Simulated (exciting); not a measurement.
# GaN: the N K edge from the Bethe–Salpeter equation

Aim: the N K absorption edge of GaN with the electron–hole interaction treated explicitly, and what each term of the kernel does.

Calculated with exciting sodium; X-ray absorption, core-level Bethe-Salpeter equation, exchange and statically screened direct term, Tamm-Dancoff, all-electron LAPW+lo LDA.

Most raw output is cut from this account.

## 1. Set-up

The structure is cubic, space group F-43m (No. 216). Conventional cell: a = 4.507 Å, b = 4.507 Å, c = 4.507 Å, α = 90.00°, β = 90.00°, γ = 90.00°. Ga has 4 N at 1.95 Å nearest. N has 4 Ga at 1.95 Å nearest. Farther neighbours and most contacts between anions are not listed.

As a file:

```cif
data_structure
_symmetry_space_group_name_H-M 'P 1'
_symmetry_Int_Tables_number 1
_cell_length_a 3.1869
_cell_length_b 3.1869
_cell_length_c 3.1869
_cell_angle_alpha 60.000
_cell_angle_beta 60.000
_cell_angle_gamma 60.000
_cell_volume 22.89
loop_
_atom_site_label
_atom_site_type_symbol
_atom_site_fract_x
_atom_site_fract_y
_atom_site_fract_z
_atom_site_occupancy
Ga1 Ga 0.00000 0.00000 0.00000 1
N2 N 0.25000 0.25000 0.25000 1
```

Differences between curves are given as r.m.s. difference over r.m.s. height.

## 2. The self-consistent potential

The species files are the program's own, with muffin-tin radii set in the input.

input.xml reads:

```
<input>
  <title>GaN</title>
  <structure speciespath="." autormt="false" epslat="1.0e-5">
    <crystal>
      <basevect>0.0000000000 4.2584989691 4.2584989691</basevect>
      <basevect>4.2584989691 0.0000000000 4.2584989691</basevect>
      <basevect>4.2584989691 4.2584989691 0.0000000000</basevect>
    </crystal>
    <species speciesfile="Ga.xml" rmt="2.074">
      <atom coord="0.0000000000 0.0000000000 0.0000000000"/>
    </species>
    <species speciesfile="N.xml" rmt="1.504">
      <atom coord="0.2500000000 0.2500000000 0.2500000000"/>
    </species>
  </structure>
  <groundstate do="fromscratch" xctype="LDA_PW" ngridk="6 6 6" rgkmax="7" gmaxvr="14" nempty="8" swidth="0.001" maxscl="100" epsengy="1e-5"/>
</input>
```

Launch:

```sh
> OMP_NUM_THREADS=1 mpirun -n 2 exciting
```

It took 16 s on 2 MPI ranks of Arm Neoverse V1, shared host.

The mesh shows a gap of 1.73 eV. Core levels (Dirac, from the valence top):

| atom | level | energy (eV) |
| --- | --- | --- |
| Ga | 2s1/2 | -1253.2 |
| Ga | 2p1/2 | -1110.0 |
| Ga | 2p3/2 | -1082.4 |
| Ga | 3s1/2 | -141.2 |
| Ga | 3p1/2 | -94.9 |
| Ga | 3p3/2 | -91.3 |
| N | 1s1/2 | -371.9 |

## 3. A richer basis for the empty states

Each species file gets more local orbitals, built from u and its energy derivative at 0.15 Ha and u at 0.9 Ha.

input.xml is that of step 2.

SPECIES.xml, added lines reads:

```
<lo l="L">  <!-- L = 0, 1, 2 -->
  <wf matchingOrder="0" trialEnergy="0.1500" searchE="false"/>
  <wf matchingOrder="1" trialEnergy="0.1500" searchE="false"/>
  <wf matchingOrder="0" trialEnergy="0.9000" searchE="false"/>
</lo>
```

Launch:

```sh
> OMP_NUM_THREADS=1 mpirun -n 2 exciting
```

It took 18 s on 2 MPI ranks.

Against the first ground state the total energy moves by -4 meV an atom and the gap by 0.00 eV.

## 4. Screening, kernels and BSE for N atom 2

The absorber has 4 Ga at 1.95 Å (tetrahedral, site symmetry -43m).

input.xml: that of step 3 with these lines changed.

```diff
@@ -15,3 +15,20 @@
   </structure>
-  <groundstate do="fromscratch" xctype="LDA_PW" ngridk="6 6 6" rgkmax="7" gmaxvr="14" nempty="8" swidth="0.001" maxscl="100" epsengy="1e-5"/>
+  <groundstate do="skip" xctype="LDA_PW" ngridk="6 6 6" rgkmax="7" gmaxvr="14" nempty="8" swidth="0.001" maxscl="100" epsengy="1e-5"/>
+  <xs xstype="BSE" ngridk="6 6 6" ngridq="6 6 6" vkloff="0.097 0.273 0.493" rgkmax="7" nempty="15" gqmax="3" lmaxapwwf="5" lmaxemat="2" broad="0.01654" tevout="true">
+    <energywindow intv="13.286 14.903" points="439"/>
+    <screening screentype="full" nempty="30"/>
+    <BSE xas="true" xasspecies="2" xasatom="1" xasedge="K" bsetype="singlet" nstlxas="1 11"/>
+    <qpointset>
+      <qpoint>0 0 0</qpoint>
+    </qpointset>
+    <plan>
+      <doonly task="xsgeneigvec"/>
+      <doonly task="writepmatxs"/>
+      <doonly task="scrgeneigvec"/>
+      <doonly task="scrwritepmat"/>
+      <doonly task="screen"/>
+      <doonly task="scrcoulint"/>
+      <doonly task="exccoulint"/>
+    </plan>
+  </xs>
 </input>
```

input.xml for the last start (plan only) reads:

```
  <plan>
    <doonly task="bse"/>
  </plan>
```

Launch:

```sh
> OMP_NUM_THREADS=1 mpirun -n 2 exciting
> OMP_NUM_THREADS=2 exciting
```

Run time: 24 min. Hardware: 2 MPI ranks.

Wall time by task: xsgeneigvec 11 s, writepmatxs 14 s, scrgeneigvec 8.8 s, scrwritepmat 2.8 s, screen 4.3 min, scrcoulint 13 min, exccoulint 4.6 min, bse 87 s.

The N K spectrum of N atom 2 (energy from the Kohn–Sham onset, core level to the lowest empty state found on the meshes used, 373.54 eV; the ground-state mesh sets it, and the shifted mesh has its lowest transition 0.54 eV above it; Im ε scaled to the maximum of the singlet run; cut below the end of the band set):

| E (eV) | Im ε |
| --- | --- |
| -2.5 | 0.02 |
| -2.0 | 0.03 |
| -1.5 | 0.04 |
| -1.0 | 0.05 |
| -0.5 | 0.07 |
| 0.0 | 0.12 |
| 0.5 | 0.22 |
| 1.0 | 0.42 |
| 1.5 | 0.76 |
| 2.0 | 1.00 |
| 2.5 | 0.91 |
| 3.0 | 0.81 |
| 3.5 | 0.76 |
| 4.0 | 0.73 |
| 4.5 | 0.72 |
| 5.0 | 0.56 |
| 5.5 | 0.38 |
| 6.0 | 0.31 |
| 6.5 | 0.31 |
| 7.0 | 0.48 |
| 7.5 | 0.48 |
| 8.0 | 0.35 |
| 8.5 | 0.30 |
| 9.0 | 0.27 |
| 9.5 | 0.24 |
| 10.0 | 0.20 |
| 10.5 | 0.16 |
| 11.0 | 0.15 |
| 11.5 | 0.14 |
| 12.0 | 0.12 |
| 12.5 | 0.10 |
| 13.0 | 0.09 |
| 13.5 | 0.08 |
| 14.0 | 0.06 |
| 14.5 | 0.05 |
| 15.0 | 0.06 |
| 15.5 | 0.08 |
| 16.0 | 0.10 |
| 16.5 | 0.12 |
| 17.0 | 0.12 |
| 17.5 | 0.10 |
| 18.0 | 0.09 |
| 18.5 | 0.10 |

Maxima (height): 2.0 eV (1.00) and 7.2 eV (0.52).

The Hamiltonian has 4752 rows. The lowest groups of eigenvalues and the brightest ones, on the scale above (the program counts from the shifted mesh's onset, 0.54 eV higher). Core spinors bring spin-forbidden partners, so dark means forbidden by spin or by symmetry, and the shifted mesh splits states that symmetry would keep together:

| energy (eV) | states within 10 meV | relative strength |
| --- | --- | --- |
| 0.106 | 2 | 0.039 |
| 0.537 | 2 | 0.10 |
| 0.777 | 2 | 0.16 |
| 0.931 | 2 | 0.19 |
| 1.091 | 2 | 0.20 |
| 1.243 | 2 | 0.18 |
| 1.343 | 1 | 0.41 |
| 1.624 | 3 | 1.00 |
| 1.902 | 2 | 0.33 |
| 1.934 | 1 | 0.49 |
| 2.019 | 1 | 0.58 |
| 4.703 | 2 | 0.42 |
| 7.091 | 2 | 0.91 |

## 5. Independent particles

input.xml: that of step 4 with these lines changed.

```diff
@@ -19,3 +19,3 @@
     <screening screentype="full" nempty="30"/>
-    <BSE xas="true" xasspecies="2" xasatom="1" xasedge="K" bsetype="singlet" nstlxas="1 11"/>
+    <BSE xas="true" xasspecies="2" xasatom="1" xasedge="K" bsetype="IP" nstlxas="1 11"/>
     <qpointset>
@@ -24,9 +24,3 @@
     <plan>
-      <doonly task="xsgeneigvec"/>
-      <doonly task="writepmatxs"/>
-      <doonly task="scrgeneigvec"/>
-      <doonly task="scrwritepmat"/>
-      <doonly task="screen"/>
-      <doonly task="scrcoulint"/>
-      <doonly task="exccoulint"/>
+      <doonly task="bse"/>
     </plan>
```

Launch:

```sh
> OMP_NUM_THREADS=2 exciting
```

Wall time 1.5 s (2 threads).

Maxima (height): 5.8 eV (0.79), 8.3 eV (0.63), 9.7 eV (0.55) and 17.5 eV (0.15). The spectrum differs from the singlet run by 75 % r.m.s. Moving the earlier curve by +3.6 eV leaves 38 %. The highest maximum lies at 5.8 eV (0.79), against 2.0 eV (1.00).

## 6. Exchange alone

input.xml: that of step 5 with these lines changed.

```diff
@@ -19,3 +19,3 @@
     <screening screentype="full" nempty="30"/>
-    <BSE xas="true" xasspecies="2" xasatom="1" xasedge="K" bsetype="IP" nstlxas="1 11"/>
+    <BSE xas="true" xasspecies="2" xasatom="1" xasedge="K" bsetype="RPA" nstlxas="1 11"/>
     <qpointset>
```

Launch:

```sh
> OMP_NUM_THREADS=2 exciting
```

It took 87 s on 2 threads.

Maxima (height): 5.8 eV (0.76), 8.3 eV (0.62), 9.9 eV (0.57) and 17.5 eV (0.16). The spectrum differs from the independent-particle run by 5 % r.m.s. The highest maximum lies at 5.8 eV (0.76), against 5.8 eV (0.79).

## 7. Direct term alone

input.xml: that of step 6 with these lines changed.

```diff
@@ -19,3 +19,3 @@
     <screening screentype="full" nempty="30"/>
-    <BSE xas="true" xasspecies="2" xasatom="1" xasedge="K" bsetype="RPA" nstlxas="1 11"/>
+    <BSE xas="true" xasspecies="2" xasatom="1" xasedge="K" bsetype="triplet" nstlxas="1 11"/>
     <qpointset>
```

Launch:

```sh
> OMP_NUM_THREADS=2 exciting
```

The job ended after 90 s (2 threads).

Maxima (height): 1.9 eV (1.09) and 7.2 eV (0.50). Against the singlet run the r.m.s. difference is 8 %. The highest maximum lies at 1.9 eV (1.09), against 2.0 eV (1.00).

## 8. Coarser mesh

Changed against the first singlet run: k mesh from 6×6×6 to 4×4×4.

input.xml: that of step 7 with these lines changed.

```diff
@@ -16,6 +16,6 @@
   <groundstate do="skip" xctype="LDA_PW" ngridk="6 6 6" rgkmax="7" gmaxvr="14" nempty="8" swidth="0.001" maxscl="100" epsengy="1e-5"/>
-  <xs xstype="BSE" ngridk="6 6 6" ngridq="6 6 6" vkloff="0.097 0.273 0.493" rgkmax="7" nempty="15" gqmax="3" lmaxapwwf="5" lmaxemat="2" broad="0.01654" tevout="true">
+  <xs xstype="BSE" ngridk="4 4 4" ngridq="4 4 4" vkloff="0.097 0.273 0.493" rgkmax="7" nempty="15" gqmax="3" lmaxapwwf="5" lmaxemat="2" broad="0.01654" tevout="true">
     <energywindow intv="13.286 14.903" points="439"/>
     <screening screentype="full" nempty="30"/>
-    <BSE xas="true" xasspecies="2" xasatom="1" xasedge="K" bsetype="triplet" nstlxas="1 11"/>
+    <BSE xas="true" xasspecies="2" xasatom="1" xasedge="K" bsetype="singlet" nstlxas="1 11"/>
     <qpointset>
@@ -24,3 +24,9 @@
     <plan>
-      <doonly task="bse"/>
+      <doonly task="xsgeneigvec"/>
+      <doonly task="writepmatxs"/>
+      <doonly task="scrgeneigvec"/>
+      <doonly task="scrwritepmat"/>
+      <doonly task="screen"/>
+      <doonly task="scrcoulint"/>
+      <doonly task="exccoulint"/>
     </plan>
```

input.xml for the last start (plan only) reads:

```
  <plan>
    <doonly task="bse"/>
  </plan>
```

Launch:

```sh
> OMP_NUM_THREADS=1 mpirun -n 2 exciting
> OMP_NUM_THREADS=2 exciting
```

It took 3.5 min on 2 MPI ranks.

These settings are cheaper. The spectrum differs from the singlet run by 2 % r.m.s. The first bright state moves from 0.54 to 0.26 eV. The lowest bare transition of this run lies at 0.98 eV, against 0.54. A coarse mesh samples few band energies, and it inflates the long-range part of the attraction.

| E (eV) | first run | this run |
| --- | --- | --- |
| -3.0 | 0.02 | 0.02 |
| -2.0 | 0.03 | 0.03 |
| -1.0 | 0.05 | 0.05 |
| 0.0 | 0.12 | 0.13 |
| 1.0 | 0.42 | 0.43 |
| 2.0 | 1.00 | 0.99 |
| 3.0 | 0.81 | 0.81 |
| 4.0 | 0.73 | 0.72 |
| 5.0 | 0.56 | 0.54 |
| 6.0 | 0.31 | 0.30 |
| 7.0 | 0.48 | 0.50 |
| 8.0 | 0.35 | 0.36 |
| 9.0 | 0.27 | 0.27 |
| 10.0 | 0.20 | 0.19 |
| 11.0 | 0.15 | 0.16 |
| 12.0 | 0.12 | 0.12 |
| 13.0 | 0.09 | 0.08 |
| 14.0 | 0.06 | 0.06 |
| 15.0 | 0.06 | 0.06 |
| 16.0 | 0.10 | 0.10 |
| 17.0 | 0.12 | 0.11 |
| 18.0 | 0.09 | 0.10 |

## 9. The levels of theory side by side

| level | curve passes 0.15 (eV) | highest maximum (eV) | its height |
| --- | --- | --- | --- |
| IP | 2.2 | 5.8 | 0.79 |
| RPA | 2.3 | 5.8 | 0.76 |
| direct only | 0.1 | 1.9 | 1.09 |
| singlet | 0.2 | 2.0 | 1.00 |

| E (eV) | IP | RPA | direct only | singlet |
| --- | --- | --- | --- | --- |
| -2.0 | 0.01 | 0.01 | 0.03 | 0.03 |
| -1.0 | 0.02 | 0.02 | 0.06 | 0.05 |
| 0.0 | 0.03 | 0.02 | 0.14 | 0.12 |
| 1.0 | 0.05 | 0.05 | 0.50 | 0.42 |
| 2.0 | 0.12 | 0.11 | 1.09 | 1.00 |
| 3.0 | 0.27 | 0.25 | 0.81 | 0.81 |
| 4.0 | 0.36 | 0.33 | 0.71 | 0.73 |
| 5.0 | 0.45 | 0.40 | 0.52 | 0.56 |
| 6.0 | 0.75 | 0.74 | 0.30 | 0.31 |
| 7.0 | 0.35 | 0.35 | 0.47 | 0.48 |
| 8.0 | 0.56 | 0.54 | 0.33 | 0.35 |
| 9.0 | 0.54 | 0.55 | 0.26 | 0.27 |
| 10.0 | 0.54 | 0.56 | 0.19 | 0.20 |
| 11.0 | 0.35 | 0.37 | 0.15 | 0.15 |
| 12.0 | 0.31 | 0.33 | 0.11 | 0.12 |
| 13.0 | 0.20 | 0.22 | 0.08 | 0.09 |
| 14.0 | 0.12 | 0.13 | 0.06 | 0.06 |
| 15.0 | 0.08 | 0.08 | 0.06 | 0.06 |
| 16.0 | 0.09 | 0.10 | 0.10 | 0.10 |
| 17.0 | 0.14 | 0.14 | 0.12 | 0.12 |
| 18.0 | 0.13 | 0.13 | 0.09 | 0.09 |

## 10. What came out

```json
{
 "absorber and edge": "N K, atom 2",
 "surroundings": "4 Ga at 1.95 Å (tetrahedral, site symmetry -43m)",
 "first bright state": "0.54 eV from the Kohn–Sham onset, on this mesh",
 "highest maximum": "2.0 eV",
 "cost of the BSE run": "24 min on 2 MPI ranks of Arm Neoverse V1, shared host; the last task ran on as many threads"
}
```

Is a core exciton bound? Undecided on this mesh: the first bright state (over 5 % of the brightest) lies at 0.54 eV from the Kohn–Sham onset and at 0.00 eV from the lowest bare transition of its own mesh; weaker or dark states reach down to 0.11 eV. Exchange alone changes the independent-particle spectrum by 5 % r.m.s. Leaving exchange out of the full kernel changes the spectrum by 8 % r.m.s. A mesh of 216 points doesn't converge binding energies. Exchange and the short-range direct term aren't converged in the kernel cutoff. The zero comes from the unshifted 6×6×6 ground-state mesh; it is exact only where the band minimum lies on that mesh. The Kohn–Sham onset, 374 eV, is no photon energy: the scale needs a rigid shift. No quasiparticle correction widens the gap or stretches the bands. Vibrations and energy-dependent lifetimes are left out. The structure is a Materials Project entry, computed there, and may be a hypothetical form.

[Logs are printed without paths, hosts, clocks, repeated set-up lines and the standing remarks that a program may print on its own settings, such as how far it seeks lower states.]

[Hosts, paths, dates, database ids (printed as entryN), source tags and the programs' standing remarks are cut or masked in the printed files.]
